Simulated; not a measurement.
**YCu5: the spin part of the Knight shift**

Wanted: spin susceptibility and spin part of the Knight shift of YCu5, from the response to a Zeeman field.

Calculated with an electronic-structure code; DFT, PBE, plane-wave PAW, default files (PAW set soft_2), collinear spin, scalar-relativistic.

## (1) The starting structure

Symmetry: P6/mmm, No. 191, hexagonal system. Conventional cell: a = 5.005 Å, b = 5.005 Å, c = 4.097 Å, α = 90.00°, β = 90.00°, γ = 120.00°. Nearest to Y lie 18 Cu at 2.89 to 3.23 Å. Nearest to Cu lie 9 Cu at 2.51 to 2.89 Å and 3 Y at 2.89 Å. Cu has 8 Cu at 2.50 to 2.51 Å and 4 Y at 3.23 Å nearest. Farther neighbours are not listed.

The cell is an entry of the Crystallography Open Database; it need not be the form that is stable at ambient conditions.

## (2) Applying a field to the spins

A field acting on the spins alone polarises the electrons at the Fermi level, and through exchange the cores. The spin density that this leaves at a nucleus gives the contact field (2μ₀/3) μB ρ_s, and its ratio to B is the isotropic contact shift K; the spin-dipolar anisotropy is not included. The field, 200 T, is far above laboratory fields so that the moment stands clear of numerical noise; it splits the spins by 23 meV, against a smearing of 100 meV. The net moment comes from states near the Fermi level, so the mesh must be dense.

Contents of input.yaml:

```yaml
crystal:
  lattice:
    - [5.005, 0.0, 0.0]
    - [-2.5025, 4.3344571459, 0.0]
    - [0.0, 0.0, 4.097]
  atoms:
    - { symbol: "Y", position: [0.0, 0.0, 0.0] }
    - { symbol: Cu, position: [0.6666666667, 0.3333333333, 0.0] }
    - { symbol: Cu, position: [0.3333333333, 0.6666666667, 0.0] }
    - { symbol: Cu, position: [0.0, 0.5, 0.5] }
    - { symbol: Cu, position: [0.5, 0.5, 0.5] }
    - { symbol: Cu, position: [0.5, 0.0, 0.5] }
kpoints:
  mp_grid: { grid: [8, 8, 9] }
scf:
  lower_state_search: "off"
  occupations: { method: fermi_dirac, width: 0.1 }
  convergence: { dr2_threshold: 1.0e-10 }
hamiltonian:
  xc: pbe
output:
  efg: { contact_densities: true, quadrupole_moments_barn: { Cu: -0.22 } }
  forces: false
  dos: { de: 0.02 }
  write_density: true
  write_potential: true
  elf: true
  volumetric_format: npy
magnetization:
  spin_polarized: true
  magnetic_field: 200
```

Launch:

```
dft run input.yaml --threads 4 --pin off --max-ram 8192MiB --backend cpu --events-out ev --progress --plain --runs-dir out
```

Numbers of over 12 decimals in the logs are rounded to 6 here.

Log:

```text
[a pick of lines, long numbers rounded; other set-up, energy and force rows are left out]
Functional definition: PBE
Basis set: ecut = 420 eV, 1699 PW (Γ)
Symmetry: 24 space group operations
k-points: 50 of 576
SCF iter   1: F=—  HF=-36989.105322 eV  |F-HF|=—  |Δ(HF+E_count)|=         —  Δρ=2.14e-1 (↑2.09e-1 ↓2.14e-1)  dr2=1.32e2  dr2_m=4.52e-3  M=0.113 μB ∫|m|=0.113 μB  β_m=1.00  ethr=3.10e-3  ⟨swp⟩=5.7  Hψ=19734  notcnv=0  defer=10
preconditioner: auto → Kerker (q_TF=auto, 2.810 Å⁻¹)  [metal: Δε(μ)=0.001 eV  Ē_g=7.875 eV  σ=0.100 eV  W_gap=0.00  n_scr=26 (ndim 8)  ℏωp=31.5 eV  f_vac=0.000  D(μ)=9.79/eV (n_scr^D=136)]
SCF iter   2: F=—  HF=-36979.329957 eV  |F-HF|=—  |Δ(HF+E_count)|=    9.78e0  Δρ=5.27e-2 (↑4.93e-2 ↓5.27e-2)  dr2=3.11e0  dr2_m=3.18e-3  M=0.039 μB ∫|m|=0.039 μB  β_m=0.30  ethr=3.10e-3  ⟨swp⟩=3.2  Hψ=17452  notcnv=0  defer=102
SCF iter   3: F=—  HF=-36976.501583 eV  |F-HF|=—  |Δ(HF+E_count)|=    2.83e0  Δρ=2.82e-2 (↑2.82e-2 ↓2.65e-2)  dr2=2.96e0  dr2_m=8.69e-4  M=0.055 μB ∫|m|=0.055 μB  β_m=0.30  ethr=2.94e-3  ⟨swp⟩=2.4  Hψ=13473  notcnv=0  defer=202
SCF iter   4: F=—  HF=-36972.146664 eV  |F-HF|=—  |Δ(HF+E_count)|=    4.35e0  Δρ=8.75e-2 (↑3.82e-2 ↓8.75e-2)  dr2=4.66e0  dr2_m=2.84e0  M=4.787 μB ∫|m|=4.787 μB  ethr=2.79e-3  ⟨swp⟩=2.0  Hψ=8153  notcnv=0  defer=171
SCF iter   5: F=—  HF=-36975.223432 eV  |F-HF|=—  |Δ(HF+E_count)|=         —  Δρ=5.87e-2 (↑5.87e-2 ↓4.10e-2)  dr2=8.04e-1  dr2_m=1.93e0  M=1.180 μB ∫|m|=1.182 μB  β_m=0.30  ethr=2.79e-3  ⟨swp⟩=2.0  Hψ=7035  notcnv=0  defer=171
SCF iter   6: F=—  HF=-36975.365925 eV  |F-HF|=—  |Δ(HF+E_count)|=   1.42e-1  Δρ=4.03e-2 (↑3.58e-2 ↓4.03e-2)  dr2=1.12e-1  dr2_m=1.14e0  M=0.897 μB ∫|m|=0.898 μB  β_m=0.30  ethr=7.59e-4  ⟨swp⟩=2.1  Hψ=9258  notcnv=0  defer=170
SCF iter   7: F=—  HF=-36975.514804 eV  |F-HF|=—  |Δ(HF+E_count)|=   1.49e-1  Δρ=2.97e-2 (↑2.76e-2 ↓2.97e-2)  dr2=6.29e-2  dr2_m=6.45e-1  M=0.706 μB ∫|m|=0.709 μB  β_m=0.30  ethr=1.06e-4  ⟨swp⟩=2.0  Hψ=10953  notcnv=0  defer=199
SCF iter   8: F=—  HF=-36975.660454 eV  |F-HF|=—  |Δ(HF+E_count)|=   1.46e-1  Δρ=2.54e-2 (↑1.78e-2 ↓2.54e-2)  dr2=4.52e-2  dr2_m=3.73e-1  M=0.552 μB ∫|m|=0.555 μB  β_m=0.30  ethr=5.93e-5  ⟨swp⟩=2.1  Hψ=11577  notcnv=0  defer=199
SCF iter   9: F=—  HF=-36975.724303 eV  |F-HF|=—  |Δ(HF+E_count)|=   6.38e-2  Δρ=1.97e-2 (↑1.28e-2 ↓1.97e-2)  dr2=4.35e-2  dr2_m=2.11e-1  M=0.442 μB ∫|m|=0.445 μB  β_m=0.30  ethr=4.26e-5  ⟨swp⟩=2.2  Hψ=9504  notcnv=0  defer=200
SCF iter  10: F=—  HF=-36975.749517 eV  |F-HF|=—  |Δ(HF+E_count)|=   2.52e-2  Δρ=1.35e-2 (↑1.06e-2 ↓1.35e-2)  dr2=1.16e-2  dr2_m=1.18e-1  M=0.362 μB ∫|m|=0.366 μB  β_m=0.65  ethr=4.11e-5  ⟨swp⟩=1.1  Hψ=6291  notcnv=0  defer=200
[...]
SCF iter  13: F=—  HF=-36975.793147 eV  |F-HF|=—  |Δ(HF+E_count)|=   3.62e-4  Δρ=3.06e-4 (↑3.06e-4 ↓2.66e-4)  dr2=1.27e-4  dr2_m=4.45e-5  M=0.040 μB ∫|m|=0.040 μB  β_m=0.55  ethr=1.60e-6  ⟨swp⟩=2.0  Hψ=10089  notcnv=0  defer=115
SCF iter  14: F=—  HF=-36975.793249 eV  |F-HF|=—  |Δ(HF+E_count)|=   1.02e-4  Δρ=8.15e-4 (↑6.00e-4 ↓8.15e-4)  dr2=1.09e-3  dr2_m=1.48e-5  M=0.043 μB ∫|m|=0.043 μB  β_m=0.55  ethr=1.20e-7  ⟨swp⟩=2.0  Hψ=11394  notcnv=0  defer=115
SCF iter  15: F=—  HF=-36975.793096 eV  |F-HF|=—  |Δ(HF+E_count)|=   1.54e-4  Δρ=1.77e-4 (↑1.77e-4 ↓1.60e-4)  dr2=6.18e-5  dr2_m=4.47e-7  M=0.048 μB ∫|m|=0.048 μB  β_m=0.50  ethr=1.20e-7  ⟨swp⟩=2.0  Hψ=11354  notcnv=0  defer=115
SCF iter  16: F=—  HF=-36975.793100 eV  |F-HF|=—  |Δ(HF+E_count)|=   4.64e-6  Δρ=9.59e-5 (↑7.41e-5 ↓9.59e-5)  dr2=1.61e-5  dr2_m=2.47e-7  M=0.048 μB ∫|m|=0.048 μB  β_m=0.57  ethr=5.83e-8  ⟨swp⟩=2.0  Hψ=8875  notcnv=0  defer=115
SCF iter  17: F=—  HF=-36975.793114 eV  |F-HF|=—  |Δ(HF+E_count)|=   1.37e-5  Δρ=4.49e-5 (↑4.49e-5 ↓4.24e-5)  dr2=6.36e-6  dr2_m=1.29e-7  M=0.048 μB ∫|m|=0.048 μB  β_m=0.78  ethr=1.52e-8  ⟨swp⟩=2.0  Hψ=9007  notcnv=0  defer=115
SCF iter  18: F=—  HF=-36975.793109 eV  |F-HF|=—  |Δ(HF+E_count)|=   4.94e-6  Δρ=7.30e-6 (↑5.67e-6 ↓7.30e-6)  dr2=3.20e-7  dr2_m=4.58e-9  M=0.048 μB ∫|m|=0.048 μB  β_m=0.89  ethr=6.00e-9  ⟨swp⟩=2.0  Hψ=8927  notcnv=0  defer=115
SCF iter  19: F=—  HF=-36975.793109 eV  |F-HF|=—  |Δ(HF+E_count)|=   4.96e-8  Δρ=3.28e-6 (↑3.28e-6 ↓2.01e-6)  dr2=2.71e-8  dr2_m=1.18e-9  M=0.048 μB ∫|m|=0.048 μB  β_m=0.95  ethr=3.01e-10  ⟨swp⟩=2.0  Hψ=9248  notcnv=0  defer=115
SCF iter  20: F=—  HF=-36975.793109 eV  |F-HF|=—  |Δ(HF+E_count)|=   2.69e-9  Δρ=6.43e-7 (↑5.79e-7 ↓6.43e-7)  dr2=1.29e-9  dr2_m=6.60e-11  M=0.048 μB ∫|m|=0.048 μB  β_m=0.97  ethr=2.55e-11  ⟨swp⟩=2.0  Hψ=9261  notcnv=0  defer=115
SCF iter  21: F=—  HF=-36975.793109 eV  |F-HF|=—  |Δ(HF+E_count)|=  1.46e-10  Δρ=2.29e-7 (↑2.29e-7 ↓2.22e-7)  dr2=1.71e-10  dr2_m=7.28e-13  M=0.048 μB ∫|m|=0.048 μB  β_m=0.92  ethr=1.22e-12  ⟨swp⟩=2.0  Hψ=9069  notcnv=0  defer=115
SCF iter  22: F=-36975.793109 eV  HF=-36975.793109 eV  |F-HF|=2.91e-11  |Δ(HF+E_count)|=  7.28e-12  Δρ=1.36e-7 (↑1.06e-7 ↓1.36e-7)  dr2=3.26e-11  dr2_m=2.59e-13  M=0.048 μB ∫|m|=0.048 μB  ethr=1.00e-12  ⟨swp⟩=6.2  Hψ=14523  notcnv=0
SCF converged after 22 iterations
Magnetization: 0.0485 μB (53.0242 up, 52.9758 down)
Absolute magnetization: 0.0485 μB (∫|ρ↑−ρ↓|, with the PAW one-centre terms)
Per-site moments (μB) at R_I (Å): [(0.006449, 1.191976), (0.00345707, 1.034039), (0.00345707, 1.034039), (0.00497354, 1.032281), (0.00497354, 1.032281), (0.00497354, 1.032281)]
Free energy (F): -36975.793109 eV
Fermi energy:    14.769982 eV
--- PAW observables at the nuclei: V_zz in 10²¹ V/m², potentials from the cell's mean, atoms counted from 1 ---
  atom   1  Y  V_zz =    +6.311016   η = 0.0000   by run symmetry: allowed
            electrostatic potential = -5718.648355 V   contact ρ = 443899.104302 e/Å³   contact ρ_s (e/Å³): all electrons +0.026299, valence +0.027029
  atom   2  Cu V_zz =    -3.208527   η = 0.0000   by run symmetry: allowed   C_q = +17.0680 MHz
            electrostatic potential = -3760.126620 V   contact ρ = 147570.327897 e/Å³   contact ρ_s (e/Å³): all electrons +0.036978, valence +0.042045
  atom   3  Cu V_zz =    -3.208527   η = 0.0000   by run symmetry: allowed   C_q = +17.0680 MHz
            electrostatic potential = -3760.126620 V   contact ρ = 147570.327897 e/Å³   contact ρ_s (e/Å³): all electrons +0.036978, valence +0.042045
  atom   4  Cu V_zz =    +4.303353   η = 0.5165   by run symmetry: allowed   C_q = -22.8920 MHz
            electrostatic potential = -3760.255177 V   contact ρ = 147567.008988 e/Å³   contact ρ_s (e/Å³): all electrons +0.050474, valence +0.060795
  atom   5  Cu V_zz =    +4.303353   η = 0.5165   by run symmetry: allowed   C_q = -22.8920 MHz
            electrostatic potential = -3760.255177 V   contact ρ = 147567.008988 e/Å³   contact ρ_s (e/Å³): all electrons +0.050474, valence +0.060795
  atom   6  Cu V_zz =    +4.303353   η = 0.5165   by run symmetry: allowed   C_q = -22.8920 MHz
            electrostatic potential = -3760.255177 V   contact ρ = 147567.008989 e/Å³   contact ρ_s (e/Å³): all electrons +0.050475, valence +0.060795
--- Band table (eV; the first three rows and the last of 100) ---
  k-point 0 ↑: bands = ["-98.1281", "-98.1266", "-97.9910", "-97.9823", "-97.9823", "-55.5067", "-55.4979", "-55.4979", "-55.4916", "-55.4916", "-55.4857", "-55.4073", "-55.3733", "-55.3733", "-55.3458", "-55.3458", "-55.3357", "-55.3293", "-55.3117", "-55.3117", "-27.9909", "-7.9988", "-7.9952", "-7.9952", "6.2644", "9.7917", "10.5454", "10.5454", "10.6712", "10.6813", "10.6813", "10.7677", "10.9063", "10.9063", "11 [...]
  k-point 1 ↑: bands = ["-98.1281", "-98.1267", "-97.9911", "-97.9823", "-97.9823", "-55.5047", "-55.4987", "-55.4987", "-55.4913", "-55.4913", "-55.4885", "-55.4045", "-55.3734", "-55.3734", "-55.3451", "-55.3451", "-55.3378", "-55.3293", "-55.3118", "-55.3118", "-27.9905", "-8.0092", "-7.9943", "-7.9943", "6.3879", "9.7998", "10.4931", "10.5095", "10.5095", "10.6989", "10.7146", "10.7146", "10.9313", "10.9313", "11 [...]
  k-point 2 ↑: bands = ["-98.1279", "-98.1267", "-97.9912", "-97.9823", "-97.9823", "-55.5005", "-55.5005", "-55.4993", "-55.4948", "-55.4907", "-55.4907", "-55.3982", "-55.3738", "-55.3738", "-55.3433", "-55.3433", "-55.3433", "-55.3293", "-55.3121", "-55.3121", "-27.9893", "-8.0353", "-7.9921", "-7.9921", "6.7509", "9.7802", "10.1958", "10.4314", "10.4314", "10.7603", "10.8061", "10.8061", "11.0098", "11.0098", "11 [...]
  k-point 49 ↓: bands = ["-98.1015", "-98.1014", "-97.9596", "-97.9583", "-97.9543", "-55.4789", "-55.4729", "-55.4707", "-55.4685", "-55.4663", "-55.4633", "-55.3434", "-55.3336", "-55.3333", "-55.3204", "-55.3185", "-55.3144", "-55.3123", "-55.3101", "-55.2947", "-27.9590", "-8.0504", "-7.9734", "-7.9676", "9.3484", "9.6676", "10.1208", "10.1278", "10.4705", "10.6068", "11.0025", "11.0250", "11.0744", "11.1668", "1 [...]
```

Run time: 22 s. Hardware: 4 threads of Arm Neoverse V1, shared host; peak memory 0.75 GiB; 86 s of CPU time.

The moment is 0.0485 μB a cell, a spin susceptibility of 22.5 × 10⁻⁶ emu per mole of atoms. With 7.769 T for 1 e/Å³:

| site | nucleus | contact shift (ppm) | from valence states | rest (mostly cores) |
| --- | --- | --- | --- | --- |
| Y | 89Y | 1020 | 1050 | -28 |
| Cu(1) | 63Cu | 1440 | 1630 | -197 |
| Cu(2) | 63Cu | 1960 | 2360 | -401 |

The split depends on the files: semicore shells that they treat as valence count in the first part.

Spin density in the ab plane at fractional z = 0.000, with atoms of Y and Cu within 0.2 Å of it.

Ten even steps from '_' (0.11 × 1e-3 e/Å³) to '@' (5.39 × 1e-3 e/Å³), each cell a mean:
```
......________________......
....__________________......
______________________......
________--++..______________
______..@@%%________________
______..==..________________
____________________________
____________________..______
________________..%%++______
________________==@@--______
__..____________....________
......____________________..
........________________....
__....__________________....
```
Columns run along a (5.0 Å), rows up along b (5.0 Å). Atoms in or near the plane, at fractional coordinates: Y at (0.00, 0.00), Cu at (0.67, 0.33), Cu at (0.33, 0.67).

## (3) Is the response linear?

The shift is a ratio that holds only while the moment grows in step with the field, so the field is doubled.

Edit input.yaml of step 2 so:

```diff
@@ -23,9 +23,4 @@
   forces: false
-  dos: { de: 0.02 }
-  write_density: true
-  write_potential: true
-  elf: true
-  volumetric_format: npy
 magnetization:
   spin_polarized: true
-  magnetic_field: 200
+  magnetic_field: 400
```

Log:

```text
[a pick of lines, long numbers rounded; other set-up, energy and force rows are left out]
[...]
Basis set: ecut = 420 eV, 1699 PW (Γ)
[... 1 set-up line as in the run before ...]
k-points: 50 of 576
[...]
SCF converged after 24 iterations
Magnetization: 0.0969 μB (53.0484 up, 52.9516 down)
Absolute magnetization: 0.0969 μB (∫|ρ↑−ρ↓|, with the PAW one-centre terms)
Per-site moments (μB) at R_I (Å): [(0.012909, 1.191976), (0.00691644, 1.034039), (0.00691644, 1.034039), (0.00993099, 1.032281), (0.00993099, 1.032281), (0.00993099, 1.032281)]
Free energy (F): -36975.793950 eV
Fermi energy:    14.770202 eV
[...]
atom   1  Y  V_zz =    +6.303209   η = 0.0000   by run symmetry: allowed
[...]
atom   2  Cu V_zz =    -3.211535   η = 0.0000   by run symmetry: allowed   C_q = +17.0840 MHz
[...]
atom   3  Cu V_zz =    -3.211535   η = 0.0000   by run symmetry: allowed   C_q = +17.0840 MHz
[...]
atom   4  Cu V_zz =    +4.299004   η = 0.5164   by run symmetry: allowed   C_q = -22.8689 MHz
[...]
atom   5  Cu V_zz =    +4.299004   η = 0.5164   by run symmetry: allowed   C_q = -22.8689 MHz
[...]
atom   6  Cu V_zz =    +4.299004   η = 0.5164   by run symmetry: allowed   C_q = -22.8689 MHz
[...]
```

Elapsed: 22 s, on 4 threads; peak memory 0.7 GiB.

The moment goes from 0.0485 to 0.0969 μB, a factor of 2.00, and the shift of Y from 1020 to 1020 ppm. The response is linear on all sites, to 3 % of the larger of shift and valence part or 3 ppm; the largest move is -5 ppm, on Cu(2).

## (4) Other settings

Each row names what differs in the settings from the first run, the PAW files staying the same unless named (PBE, default files (PAW set soft_2), mesh 8×8×9, fermi dirac smearing of 0.1 eV, cutoff 420 eV, 200 T). Shifts in ppm; times on 4 threads of Arm Neoverse V1, shared host.

| run | time | χ_s (10⁻⁶ emu/mol) | Y | Cu(1) | Cu(2) |
| --- | --- | --- | --- | --- | --- |
| first run | 22 s | 22.5 | 1020 | 1440 | 1960 |
| PBEsol | 20 s | 22.1 | 1020 | 1470 | 2000 |
| LDA | 20 s | 20.8 | 883 | 1560 | 2160 |
| fermi dirac 0.2 eV | 21 s | 22.6 | 1330 | 1570 | 1460 |

## (5) What came out

| Item | Value |
| --- | --- |
| 89Y contact shift | 1020 ppm |
| 63Cu contact shift, Cu(1) | 1440 ppm |
| 63Cu contact shift, Cu(2) | 1960 ppm |
| spin susceptibility | 22.5 × 10⁻⁶ emu per mole of atoms |

In words: The spin part of the Knight shift is 1020 ppm on Y, 1440 ppm on Cu(1) and 1960 ppm on Cu(2) in the first run. For its size, with shifts under 60 ppm counted as 60, Y moves most with the settings. Widening the smearing to 0.2 eV changes the shift of Y by +30 %. No row of the table has a finer mesh on this cell, so the value may still hold a sampling error. Another functional changes the shift of Y by -0.5 % (PBEsol) and -14 % (LDA). Over the rows of this table on the first cell the shift spans 883 to 1330 ppm on Y, 1440 to 1570 ppm on Cu(1) and 1460 to 2160 ppm on Cu(2). 1 further run of this session (failed, refused or on trial settings) is not shown. The orbital shift is left out; on d- and f-block metals such as Y and Cu it can be large.

[Logs are printed without paths, hosts, clocks, repeated set-up lines and the standing remarks that a program may print on its own settings, such as how far it seeks lower states.]

[Hosts, paths, dates, database ids (printed as entryN), source tags and the programs' standing remarks are cut or masked in the printed files.]
